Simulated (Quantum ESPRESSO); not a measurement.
# Band extrema and thermoelectric coefficients of BeSe

Wanted: the gap, valleys, effective masses and constant-relaxation-time transport of BeSe.

Method: DFT LDA, scalar-relativistic, plane waves, GBRV ultrasoft pseudopotentials, in Quantum ESPRESSO 7.5.

The database entry behind the starting cell differs from later determinations by our own check (about 1.3 % short), so it need not match the best structure at ambient conditions.

### Step 1. The structure

Symmetry: F-43m, No. 216, cubic system. The conventional cell has a = 5.070 Å, b = 5.070 Å, c = 5.070 Å, α = 90.00°, β = 90.00°, γ = 90.00°. Be has 4 Se at 2.20 Å nearest. Se has 4 Be at 2.20 Å nearest. Farther neighbours and most contacts between anions are not listed.

### Step 2. A first look on a coarse mesh

A cheap first run: it tells metal from semiconductor and sets the mesh and the occupations of what follows.

Input file probe.in:

```
&control
   calculation = 'scf'
   prefix = 'x'
   outdir = './tmp'
   pseudo_dir = './pseudo'
   tprnfor = .true.
   tstress = .true.
   verbosity = 'high'
/
&system
   ibrav = 0
   nat = 2
   ntyp = 2
   ecutwfc = 45.0
   ecutrho = 270.0
   occupations = 'smearing'
   smearing = 'gaussian'
   degauss = 0.01
/
&electrons
   conv_thr = 1.0d-07
   mixing_beta = 0.7
   electron_maxstep = 100
/
ATOMIC_SPECIES
 Be      9.0122  Be.upf
 Se     78.9710  Se.upf
CELL_PARAMETERS angstrom
     0.000000000    2.535000000    2.535000000
     2.535000000    0.000000000    2.535000000
     2.535000000    2.535000000    0.000000000
ATOMIC_POSITIONS crystal
 Be     0.000000000   0.000000000   0.000000000
 Se     0.250000000   0.250000000   0.250000000
K_POINTS automatic
 6 6 6 0 0 0
```

Command:

```sh
$ OMP_NUM_THREADS=1 mpirun -n 4 pw.x -nk 4 -in probe.in > probe.out
```

Output:

```text
Program PWSCF v.7.5

     This program is part of the open-source Quantum ESPRESSO suite
     for quantum simulation of materials; please cite
         "P. Giannozzi et al., J. Phys.:Condens. Matter 21 395502 (2009);
         "P. Giannozzi et al., J. Phys.:Condens. Matter 29 465901 (2017);
         "P. Giannozzi et al., J. Chem. Phys. 152 154105 (2020);
     in publications or presentations arising from this work. More details at

     Message from routine setup:
     using ibrav=0 with symmetry is DISCOURAGED, use correct ibrav instead

     G-vector sticks info
     --------------------
     sticks:   dense  smooth     PW     G-vecs:    dense   smooth      PW
     Sum         847     571    187                16457     8873    1591

     Using Slab Decomposition

     bravais-lattice index     =            0
     lattice parameter (alat)  =       6.7747  a.u.
     unit-cell volume          =     219.8672 (a.u.)^3
     number of atoms/cell      =            2
     number of atomic types    =            2
     number of electrons       =        10.00
     number of Kohn-Sham states=            9
     kinetic-energy cutoff     =      45.0000  Ry
     charge density cutoff     =     270.0000  Ry
     scf convergence threshold =      1.0E-07
     mixing beta               =       0.7000
     number of iterations used =            8  plain     mixing
     Exchange-correlation= SLA  PZ   NOGX NOGC
                           (   1   1   0   0   0   0   0)

     celldm(1)=   6.774727  celldm(2)=   0.000000  celldm(3)=   0.000000
     celldm(4)=   0.000000  celldm(5)=   0.000000  celldm(6)=   0.000000

     crystal axes: (cart. coord. in units of alat)
               a(1) = (   0.000000   0.707107   0.707107 )
               a(2) = (   0.707107   0.000000   0.707107 )
               a(3) = (   0.707107   0.707107   0.000000 )

     reciprocal axes: (cart. coord. in units 2 pi/alat)
               b(1) = ( -0.707107  0.707107  0.707107 )
               b(2) = (  0.707107 -0.707107  0.707107 )
               b(3) = (  0.707107  0.707107 -0.707107 )

     PseudoPot. # 1 for Be read from file:
     ./pseudo/Be.upf
     Pseudo is Ultrasoft, Zval =  4.0
     Using radial grid of  769 points,  6 beta functions with:
                l(1) =   0
                l(2) =   0
                l(3) =   0
                l(4) =   1
                l(5) =   1
                l(6) =   2
     Q(r) pseudized with 10 coefficients,  rinner =    1.000   1.000   1.000
                                                       1.000   1.000

     PseudoPot. # 2 for Se read from file:
     ./pseudo/Se.upf
     Pseudo is Ultrasoft + core correction, Zval =  6.0
     Using radial grid of  877 points,  6 beta functions with:
                l(1) =   0
                l(2) =   0
                l(3) =   1
                l(4) =   1
                l(5) =   2
                l(6) =   2
     Q(r) pseudized with  8 coefficients,  rinner =    1.300   1.300   1.300
                                                       1.300   1.300

     atomic species   valence    mass     pseudopotential
     Be                4.00     9.01220     Be( 1.00)
     Se                6.00    78.97100     Se( 1.00)

     24 Sym. Ops. (no inversion) found

                                    s                        frac. trans.

      isym =  1     identity

 cryst.   s( 1) = (     1          0          0      )
                  (     0          1          0      )
                  (     0          0          1      )

 cart.    s( 1) = (  1.0000000 -0.0000000  0.0000000 )
                  ( -0.0000000  1.0000000  0.0000000 )
                  ( -0.0000000  0.0000000  1.0000000 )

      isym =  2     180 deg rotation - cart. axis [0,0,1]

 cryst.   s( 2) = (     0          1         -1      )
                  (     1          0         -1      )
                  (     0          0         -1      )

 cart.    s( 2) = ( -1.0000000  0.0000000  0.0000000 )
                  (  0.0000000 -1.0000000  0.0000000 )
                  (  0.0000000 -0.0000000  1.0000000 )

      isym =  3     180 deg rotation - cart. axis [0,1,0]

 cryst.   s( 3) = (     0         -1          1      )
                  (     0         -1          0      )
                  (     1         -1          0      )

 cart.    s( 3) = ( -1.0000000 -0.0000000 -0.0000000 )
                  (  0.0000000  1.0000000 -0.0000000 )
                  (  0.0000000  0.0000000 -1.0000000 )

      isym =  4     180 deg rotation - cart. axis [1,0,0]

 cryst.   s( 4) = (    -1          0          0      )
                  (    -1          0          1      )
                  (    -1          1          0      )

 cart.    s( 4) = (  1.0000000  0.0000000 -0.0000000 )
                  ( -0.0000000 -1.0000000 -0.0000000 )
                  ( -0.0000000 -0.0000000 -1.0000000 )

      isym =  5     120 deg rotation - cart. axis [-1,-1,-1]

 cryst.   s( 5) = (     0          0          1      )
[...]
cart.    s( 5) = (  0.0000000  1.0000000 -0.0000000 )
[...]
isym =  6     120 deg rotation - cart. axis [-1,1,1]

 cryst.   s( 6) = (     1         -1          0      )
[...]
cart.    s( 6) = ( -0.0000000 -1.0000000 -0.0000000 )
[...]
isym =  7     120 deg rotation - cart. axis [1,1,-1]

 cryst.   s( 7) = (    -1          1          0      )
[...]
cart.    s( 7) = ( -0.0000000  1.0000000  0.0000000 )
[...]
isym =  8     120 deg rotation - cart. axis [1,-1,1]

 cryst.   s( 8) = (     0          0         -1      )
[...]
cart.    s( 8) = (  0.0000000 -1.0000000  0.0000000 )
[...]
isym =  9     120 deg rotation - cart. axis [1,1,1]

 cryst.   s( 9) = (     0          1          0      )
[...]
cart.    s( 9) = ( -0.0000000  0.0000000  1.0000000 )
[...]
isym = 10     120 deg rotation - cart. axis [-1,1,-1]

 cryst.   s(10) = (    -1          0          1      )
[...]
cart.    s(10) = (  0.0000000 -0.0000000  1.0000000 )
[...]
isym = 11     120 deg rotation - cart. axis [1,-1,-1]

 cryst.   s(11) = (     1          0         -1      )
[...]
cart.    s(11) = (  0.0000000  0.0000000 -1.0000000 )
[...]
isym = 12     120 deg rotation - cart. axis [-1,-1,1]

 cryst.   s(12) = (     0         -1          0      )
[...]
cart.    s(12) = ( -0.0000000 -0.0000000 -1.0000000 )
[...]
12.7373

     occupation numbers
     1.0000   1.0000   1.0000   1.0000   1.0000   0.0000   0.0000   0.0000
     0.0000

          k = 0.2357 0.2357-0.2357 (  1131 PWs)   bands (ev):

   -92.1598  -7.4421   0.8758   4.7759   4.7759  10.1622  11.6849  11.6849
    15.2001

     occupation numbers
     1.0000   1.0000   1.0000   1.0000   1.0000   0.0000   0.0000   0.0000
     0.0000

          k =-0.3536-0.3536 0.3536 (  1104 PWs)   bands (ev):

   -92.1598  -6.9823  -0.3076   4.5545   4.5545  10.1105  11.6105  11.6105
    15.5950

     occupation numbers
     1.0000   1.0000   1.0000   1.0000   1.0000   0.0000   0.0000   0.0000
     0.0000

          k = 0.2357 0.0000-0.0000 (  1130 PWs)   bands (ev):

   -92.1598  -8.0464   3.9211   4.6644   4.6644   9.8557  11.9923  12.3085
    12.3085

     occupation numbers
     1.0000   1.0000   1.0000   1.0000   1.0000   0.0000   0.0000   0.0000
     0.0000

          k = 0.3536 0.1179-0.1179 (  1115 PWs)   bands (ev):

   -92.1598  -7.4774   1.7327   4.0762   4.0792  10.0277  12.2786  12.7971
    13.2231

     occupation numbers
     1.0000   1.0000   1.0000   1.0000   1.0000   0.0000   0.0000   0.0000
     0.0000

          k =-0.2357-0.4714 0.4714 (  1115 PWs)   bands (ev):

   -92.1598  -6.8796   0.1268   3.3496   4.0122  10.2610  12.3281  12.9244
    14.7250

     occupation numbers
     1.0000   1.0000   1.0000   1.0000   1.0000   0.0000   0.0000   0.0000
     0.0000

          k =-0.1179-0.3536 0.3536 (  1126 PWs)   bands (ev):

   -92.1598  -7.0375   0.5001   3.0717   4.4889  10.7330  12.2726  12.4148
    15.2080

     occupation numbers
     1.0000   1.0000   1.0000   1.0000   1.0000   0.0000   0.0000   0.0000
     0.0000

          k = 0.0000-0.2357 0.2357 (  1127 PWs)   bands (ev):

[...]
occupation numbers
[...]
k = 0.4714 0.0000-0.0000 (  1118 PWs)   bands (ev):

[...]
occupation numbers
[...]
k =-0.1179-0.5893 0.5893 (  1114 PWs)   bands (ev):

[...]
occupation numbers
[...]
k =-0.0000-0.4714 0.4714 (  1125 PWs)   bands (ev):

[...]
occupation numbers
[...]
k =-0.7071 0.0000 0.0000 (  1106 PWs)   bands (ev):

   -92.1598  -6.4907   0.4074   2.8724   2.8724   8.0722   9.8338  17.6355
    17.6355

     occupation numbers
     1.0000   1.0000   1.0000   1.0000   1.0000   0.0000   0.0000   0.0000
     0.0000

          k =-0.2357-0.4714 0.7071 (  1124 PWs)   bands (ev):

   -92.1598  -6.9297   1.0389   2.4899   3.6158  10.7080  12.0330  12.6443
    15.2962

     occupation numbers
     1.0000   1.0000   1.0000   1.0000   1.0000   0.0000   0.0000   0.0000
     0.0000

          k =-0.1179-0.3536 0.5893 (  1120 PWs)   bands (ev):

   -92.1598  -6.5974   0.5956   2.0134   3.1264  11.2855  11.8203  14.5686
    14.8475

     occupation numbers
     1.0000   1.0000   1.0000   1.0000   1.0000   0.0000   0.0000   0.0000
     0.0000

          k =-0.7071 0.2357 0.0000 (  1126 PWs)   bands (ev):

   -92.1598  -6.4595   0.8266   2.0625   2.3111  10.1730  11.6102  14.7032
    15.5166

     occupation numbers
     1.0000   1.0000   1.0000   1.0000   1.0000   0.0000   0.0000   0.0000
     0.0000

     the Fermi energy is     6.6895 ev

!    total energy              =     -71.30240576 Ry
     estimated scf accuracy    <       0.00000002 Ry
     smearing contrib. (-TS)   =      -0.00000000 Ry
     internal energy E=F+TS    =     -71.30240576 Ry

     The total energy is F=E-TS. E is the sum of the following terms:
     one-electron contribution =     -15.84159879 Ry
     hartree contribution      =       7.64181896 Ry
     xc contribution           =     -34.20080842 Ry
     ewald contribution        =     -28.90181752 Ry

     convergence has been achieved in   5 iterations

     Forces acting on atoms (cartesian axes, Ry/au):

     atom    1 type  1   force =    -0.00000000    0.00000000    0.00000000
     atom    2 type  2   force =     0.00000000   -0.00000000   -0.00000000
     The non-local contrib.  to forces
     atom    1 type  1   force =     0.00000000   -0.00000000    0.00000000
     atom    2 type  2   force =     0.00000000    0.00000000   -0.00000000
     The ionic contribution  to forces
     atom    1 type  1   force =     0.00000000    0.00000000    0.00000000
     atom    2 type  2   force =     0.00000000   -0.00000000    0.00000000
     The local contribution  to forces
     atom    1 type  1   force =     0.00000000    0.00000000    0.00000000
     atom    2 type  2   force =    -0.00000000   -0.00000000   -0.00000000
     The core correction contribution to forces
     atom    1 type  1   force =     0.00000000    0.00000000    0.00000000
     atom    2 type  2   force =    -0.00000000    0.00000000   -0.00000000
     The Hubbard contrib.    to forces
     atom    1 type  1   force =     0.00000000    0.00000000    0.00000000
     atom    2 type  2   force =     0.00000000    0.00000000    0.00000000
     The SCF correction term to forces
     atom    1 type  1   force =    -0.00000000    0.00000000    0.00000000
     atom    2 type  2   force =     0.00000000    0.00000000   -0.00000000

     Total force =     0.000000     Total SCF correction =     0.000000

     Computing stress (Cartesian axis) and pressure

          total   stress  (Ry/bohr**3)                   (kbar)     P=        8.05
   0.00005472  -0.00000000  -0.00000000            8.05       -0.00       -0.00
  -0.00000000   0.00005472  -0.00000000           -0.00        8.05       -0.00
  -0.00000000  -0.00000000   0.00005472           -0.00       -0.00        8.05

     kinetic stress (kbar)   4505.15     -0.00     -0.00
                               -0.00   4505.15      0.00
                               -0.00      0.00   4505.15

     local   stress (kbar)   -716.57      0.00      0.00
                                0.00   -716.57      0.00
                                0.00      0.00   -716.57

     nonloc. stress (kbar)   3465.43      0.00     -0.00
                                0.00   3465.43      0.00
                               -0.00      0.00   3465.43

     hartree stress (kbar)   1704.29      0.00      0.00
                                0.00   1704.29      0.00
                                0.00      0.00   1704.29

     exc-cor stress (kbar)  14290.39      0.00      0.00
                                0.00  14290.39      0.00
                                0.00      0.00  14290.39

     corecor stress (kbar) -16794.92      0.00      0.00
                                0.00 -16794.92      0.00
                                0.00      0.00 -16794.92

     ewald   stress (kbar)  -6445.71     -0.00     -0.00
                               -0.00  -6445.71      0.00
                               -0.00      0.00  -6445.71

     hubbard stress (kbar)      0.00      0.00      0.00
                                0.00      0.00      0.00
                                0.00      0.00      0.00

     DFT-D   stress (kbar)      0.00      0.00      0.00
[...]
XDM     stress (kbar)      0.00      0.00      0.00
[...]
dft-nl  stress (kbar)      0.00      0.00      0.00
                                0.00      0.00      0.00
                                0.00      0.00      0.00

     TS-vdW  stress (kbar)      0.00      0.00      0.00
                                0.00      0.00      0.00
                                0.00      0.00      0.00

     MDB     stress (kbar)      0.00      0.00      0.00
                                0.00      0.00      0.00
                                0.00      0.00      0.00

     3D-RISM stress (kbar)      0.00      0.00      0.00
                                0.00      0.00      0.00
                                0.00      0.00      0.00

     Writing all to output data dir ./tmp/x.save/ :
     XML data file, charge density, pseudopotentials, collected wavefunctions

   JOB DONE.
```

Run time: 1.6 s. Hardware: 4 MPI ranks of Arm Neoverse V2, shared host; peak memory 0.08 GiB.

A gap read on the k-mesh alone can miss the band edges.

Numbers from this step:

| Quantity | Value |
| --- | --- |
| free energy | -970.1187 eV |
| energy per atom | -485.0593 eV |
| volume per atom | 16.29 Å³ |
| pressure | 0.805 GPa |
| gap on the ground-state mesh | 2.371 eV |

The cell starts near rest (0.8 GPa), and the mesh shows a gap of 2.37 eV.

[end of part 1 of 5]

[Launcher and loader lines and one remark on files are left out of these logs.]

[Logs are printed without paths, hosts, clocks, repeated set-up lines and the standing remarks that a program may print on its own settings, such as how far it seeks lower states.]

[Hosts, paths, dates, database ids (printed as entryN), source tags and the programs' standing remarks are cut or masked in the printed files.]
